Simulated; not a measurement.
System: MoPRu (Pnma), space group Pnma.

```xyz
12
Lattice="5.9730 0.0000 0.0000 0.0000 3.8508 0.0000 0.0000 0.0000 6.9158" Properties=species:S:1:pos:R:3 pbc="T T T"
Mo    0.1525    0.9627    5.7370
Mo    2.8340    2.8881    2.2791
Mo    3.1390    0.9627    4.6367
Mo    5.8206    2.8881    1.1788
P     4.5093    0.9627    2.6511
P     4.4502    2.8881    6.1090
P     1.5228    0.9627    0.8068
P     1.4637    2.8881    4.2647
Ru    0.8414    0.9627    2.9872
Ru    2.1451    2.8881    6.4452
Ru    3.8279    0.9627    0.4707
Ru    5.1316    2.8881    3.9286
```

Level of theory: DFT PBEsol, scalar-relativistic, plane waves, PAW; PAW set soft_1. Settings: cutoff 420 eV, 3×4×2 k-mesh, Methfessel-Paxton occupations, smearing width 0.2 eV, 8×8×8 scattering mesh, electron occupations off, 1×2×1 q-mesh, PAW set soft 1. The q mesh has one point along an axis, so branches along it are rough. The resistivity is not converged: the component that moves most changes by 80 % between the two finest meshes at 300 K.

Q: Give the Eliashberg function α²F against phonon energy at this level of theory.

λ = 2∫α²F(ω)/ω dω weights soft modes most: the lower half of the spectrum holds 63 % of the area but 78 % of λ. Twice the integral of α²F/ω over this curve gives λ = 0.52, half of it from below 20.4 meV. The most distinct maxima of the Eliashberg function α²F (α²F) lie at 17.4, 25.6, 41.5, 44.1 and 52.3 meV, the highest at 17.4 meV.

The Eliashberg function α²F has structure finer than the step of the table below, so its rows give means over 2 meV, whole bins alone (the curve runs from 0.215 to 54.9 meV). Peaks (meV: height): α²F 17.4: 0.639, 20.9: 0.297, 22.6: 0.347, 25.6: 0.350, 41.5: 0.415, 44.1: 0.467, 52.3: 0.435; α²F tr 16.1: 0.287, 17.4: 0.707, 22.6: 0.363, 25.6: 0.380, 41.5: 0.409, 44.1: 0.480, 52.3: 0.481.

Table of Eliashberg function α²F by phonon energy; means over each step:

| phonon energy (meV) | α²F | α²F tr |
| --- | --- | --- |
| 2 | 6.8e-5 | 4.7e-5 |
| 4 | 7.7e-4 | 5.4e-4 |
| 6 | 0.00279 | 0.00207 |
| 8 | 0.00718 | 0.00589 |
| 10 | 0.0165 | 0.0145 |
| 12 | 0.0395 | 0.0373 |
| 14 | 0.152 | 0.162 |
| 16 | 0.225 | 0.242 |
| 18 | 0.463 | 0.505 |
| 20 | 0.265 | 0.268 |
| 22 | 0.265 | 0.274 |
| 24 | 0.235 | 0.253 |
| 26 | 0.268 | 0.287 |
| 28 | 0.124 | 0.128 |
| 30 | 0.0880 | 0.0982 |
| 32 | 0.0503 | 0.0531 |
| 34 | 1.8e-5 | 9.0e-6 |
| 36 | 0 | 0 |
| 38 | 0 | 0 |
| 40 | 0 | 0 |
| 42 | 0.288 | 0.288 |
| 44 | 0.323 | 0.329 |
| 46 | 0.0237 | 0.0243 |
| 48 | 0 | 0 |
| 50 | 0 | 0 |
| 52 | 0.161 | 0.175 |

Cost of the run (DFPT phonons and electron-phonon coupling, PBEsol, MoPRu, 12 atoms, k-mesh 3×4×2, cutoff 420 eV, q-mesh 1×2×1, dense mesh 8×8×8): 4.2 min of wall time on 8 threads of Arm Neoverse V2, shared host.

[Logs are printed without paths, hosts, clocks, repeated set-up lines and the standing remarks that a program may print on its own settings, such as how far it seeks lower states.]

[Hosts, paths, dates, database ids (printed as entryN), source tags and the programs' standing remarks are cut or masked in the printed files.]
